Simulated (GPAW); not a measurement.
# HgS (P3_221): G0W0 with GPAW, start to end, part 2 of 2

Aim: the G0W0 gap of HgS (P3_221) on PBE, step by step.

GPAW 26.7.0; PBE and many-body steps on it, plane waves. Known limits of the many-body steps: not at the basis limit; no spin-orbit coupling; coarse k mesh.

So far. Step 3 (Bands along the symmetry lines): The gap is 1.696 eV, −0.001 eV from the run before at this level. Step 4 (Empty states on the mesh, 3×3×2 mesh, 386 bands): On this mesh the gap is 1.712 eV.

## Step 5: Screening and self-energy, 3×3×2 mesh, 174 bands, screening to 60 eV

G0W0 replaces the xc potential by the self-energy, built once from these orbitals. Only a window of levels is corrected, while the sums run over the empty bands that the input names.

This step: G0W0 on PBE, plane waves, PAW.

File run.py:

```python
import json
import numpy as np
from gpaw.mpi import world
from gpaw.response.g0w0 import G0W0

gw = G0W0('full.gpw',
    filename='gw',
    kpts=[0, 1],
    bands=(34, 38),
    ecut=60,
    nbands=174,
    integrate_gamma='WS',
    ppa=True)
gw.calculate()
res = {mode: {k: v for k, v in r.items() if k != 'sigma_eskwn'}
       for mode, r in gw.all_results.items()}

if world.rank == 0:
    with open('result.json', 'w') as f:
        json.dump(res, f, default=lambda x: x.tolist())
```

On the command line:

```sh
$ mpirun -n 4 gpaw python run.py
```

Numbers of over 12 decimals in the logs are rounded to 6 here.

What it wrote:

```text
Using integrator: PointIntegrator
FrequencyGridDescriptor(from 0.000+0.000j to 0.000+27.211j eV, 2 points)
Nonperiodic BCs:  [False False False]
Using integrator: PointIntegrator
FrequencyGridDescriptor(from 0.000+0.000j to 0.000+27.211j eV, 2 points)
Nonperiodic BCs:  [False False False]
  ___  _ _ _
 |   || | | |
 | | || | | |
 |__ ||_____|
 |___|

BZ k-points: Symmetries present (total): 2

  [... matrices ...]
18 k-points: 3 x 3 x 2 Monkhorst-Pack grid + [0.000000,0.000000,1/4]
8 k-points in the irreducible part of the Brillouin zone
       k-points in crystal coordinates                weights
   0:     0.00000000    0.00000000    0.00000000          1/18
   1:     0.00000000    0.00000000    0.50000000          1/18
   2:     0.33333333   -0.33333333    0.00000000          2/18
   3:     0.33333333   -0.33333333    0.50000000          2/18
   4:     0.33333333    0.00000000    0.00000000          4/18
   5:     0.33333333    0.00000000    0.50000000          4/18
   6:     0.33333333    0.33333333    0.00000000          2/18
   7:     0.33333333    0.33333333    0.50000000          2/18

Distributing spins, k-points and bands (1 x 2 x 4) over 4 processes
Number of blocks: 1

Quasi particle states:
k-points (IBZ indices): [0, 1]
Band range: (34, 38)
  [... matrices ...]
Computational parameters:
Plane wave cut-off: 60 eV
Number of bands: 174
Coulomb cutoff: None
Broadening: 0.1 eV

fxc modes: GW
Kernel: RPA
Using Godby-Needs plasmon-pole approximation:
  Fitting energy: i*E0, E0 = 1.000 Hartree
Summing all q:

Calculating screened Coulomb potential
No Coulomb truncation
FrequencyGridDescriptor(from 0.000+0.000j to 0.000+27.211j eV, 2 points)
Removing empty qpoint cache files...

Calculating chi0 body with:
    Ground state adapter containing:
    Number of spins: 1
    Number of kpoints: 18
    Number of irreducible kpoints: 8
    Number of completely occupied states: 36
    Number of partially occupied states: 36
    Occupied states memory: 15.1875 M / cpu

    Linear response parametrization:
    q_c: [0.0, 0.0, 0.0]
    Number of frequency points: 2
    Planewave cutoff: 60.0
    Number of bands: 174
    Number of planewaves: 175
    Broadening (eta): 1e-06
    comm.size: 4
    kncomm.size: 4
    blockcomm.size: 1

    Memory estimate of potentially large arrays:
        chi0_wGG: 0.934601 M / cpu
Integrating chi0 body.

Symmetries of q_c:
    Direct symmetries (Uq -> q): 2
    Indirect symmetries (TUq -> q): 2
In total 4 allowed symmetries.

  [... matrices ...]
8 groups of equivalent kpoints. 55.555556% reduction.

Integral kind: response function
Integrating chi0 head and wings.

Symmetries of q_c:
    Direct symmetries (Uq -> q): 2
    Indirect symmetries (TUq -> q): 2
In total 4 allowed symmetries.

  [... matrices ...]
8 groups of equivalent kpoints. 55.555556% reduction.

Integral kind: response function wings

Calculating chi0 body with:
    Ground state adapter containing:
    Number of spins: 1
    Number of kpoints: 18
    Number of irreducible kpoints: 8
    Number of completely occupied states: 36
    Number of partially occupied states: 36
    Occupied states memory: 15.1875 M / cpu

[... the further q-points ...]

Results:
f:      Occupation numbers
eps:     KS-eigenvalues [eV]
vxc:     KS vxc [eV]
exx:     Exact exchange [eV]
sigma:   Self-energies [eV]
dsigma:  Self-energy derivatives
Z:       Renormalization factors
qp:      QP-energies [eV]

k-point 0 (0): (0.000, 0.000, 0.000)                GW
band       f     eps     vxc     exx   sigma  dsigma       Z      qp
                                                                   GW
  34   1.000   2.929 -16.765 -19.931   2.764  -0.288   0.777   2.617
  35   1.000   2.929 -16.765 -19.931   2.764  -0.288   0.777   2.617
  36   0.000   4.652 -17.660 -14.468  -2.289  -0.249   0.801   5.374
  37   0.000   6.408 -13.493  -9.459  -3.258  -0.236   0.809   7.036

k-point 1 (1): (0.000, 0.000, 0.500)                GW
band       f     eps     vxc     exx   sigma  dsigma       Z      qp
                                                                   GW
  34   1.000   2.940 -16.909 -20.091   2.772  -0.287   0.777   2.622
  35   1.000   2.940 -16.909 -20.091   2.772  -0.287   0.777   2.622
  36   0.000   5.447 -16.869 -13.052  -2.782  -0.251   0.800   6.275
  37   0.000   5.447 -16.869 -13.052  -2.782  -0.251   0.800   6.275
```

It took 75 s on 4 MPI ranks of Arm Neoverse V1, shared host; peak memory 1.8 GiB.

Numbers from this step:

| Item | Value |
| --- | --- |
| G0W0 gap on the points computed | 2.753 eV |
| least direct G0W0 gap on the computed points | 2.757 eV |
| Z at the valence top | 0.7772 |
| Z at the conduction bottom | 0.8006 |
| starting gap on the mesh | 1.712 eV |
| k of the valence top | 0, 0, 0.5 |
| k of the conduction bottom | 0, 0, 0 |

The gap on the mesh goes from 1.71 eV to 2.75 eV, a correction of +1.04 eV.

Limits: finite bands, cutoff and mesh; no spin-orbit coupling; coarse k mesh. v1 is the top filled band, c1 the lowest empty one. Levels before and after the correction, in eV, zero at the valence-band top of each column:

|  | conduction bottom | valence top |
| --- | --- | --- |
| Kohn-Sham | 1.71 | 0.00 |
| G0W0 | 2.75 | 0.00 |

|  | level | energy (eV) |
| --- | --- | --- |
| Kohn-Sham | Γ v2-v1 | -0.011 |
| Kohn-Sham | Γ c1 | 1.712 |
| Kohn-Sham | Γ c2 | 3.468 |
| Kohn-Sham | (0 0 0.5) v2-v1 | 0.000 |
| Kohn-Sham | (0 0 0.5) c1-c2 | 2.507 |
| G0W0 | Γ v2-v1 | -0.005 |
| G0W0 | Γ c1 | 2.753 |
| G0W0 | Γ c2 | 4.415 |
| G0W0 | (0 0 0.5) v2-v1 | 0.000 |
| G0W0 | (0 0 0.5) c1-c2 | 3.654 |

## Step 6: Where the time went

Times are wall times on 4 MPI ranks of Arm Neoverse V1, shared host, good to a factor of about two.

| step | time | share | memory (GiB) |
| --- | --- | --- | --- |
| ground state | 57 s | 19 % | 0.94 |
| bands along the symmetry lines | 70 s | 23 % | 1.1 |
| empty states on the mesh | 98 s | 33 % | 4.9 |
| screening and self-energy | 75 s | 25 % | 1.8 |

## Step 7: What came out

```
PBE gap              : 1.70 eV, indirect (only 27 meV under the direct gap)
G0W0 gap on the mesh : 2.75 eV
GW settings          : 3×3×2 mesh, 174 bands, screening to 60 eV, Godby-Needs plasmon pole
known limits         : not at the basis limit; no spin-orbit coupling; coarse k mesh
```

**Reading.** G0W0 moves the gap on the mesh from 1.71 eV to 2.75 eV (+1.04 eV), with Z of 0.78 and 0.80 at the edges. Only 2 of the mesh's irreducible points were corrected, so a valley elsewhere could overtake. Bands and cutoff are finite, so the gap is not at the basis limit. The miss can reach some tenths of an eV and take either sign; the mesh is an error of its own. These stock PAW sets were not made for GW. In the G0W0 run levels were corrected at 2 k points alone, so a gap called «on the mesh» is the least over those, and an edge elsewhere would be missed. The 3×3×2 mesh is coarse for this cell, which bears on the long-range parts of exchange and screening. The many-body steps are scalar-relativistic: spin-orbit coupling is not in them.

[Paths, hosts, dates, memory and timing lines, banners, echoed tables and standing remarks are left out of the program output.]

[Logs are printed without paths, hosts, clocks, repeated set-up lines and the standing remarks that a program may print on its own settings, such as how far it seeks lower states.]

[Runs of the session that timed out or met a known fault of the program may be left out.]

[Hosts, paths, dates, database ids (printed as entryN), source tags and the programs' standing remarks are cut or masked in the printed files.]
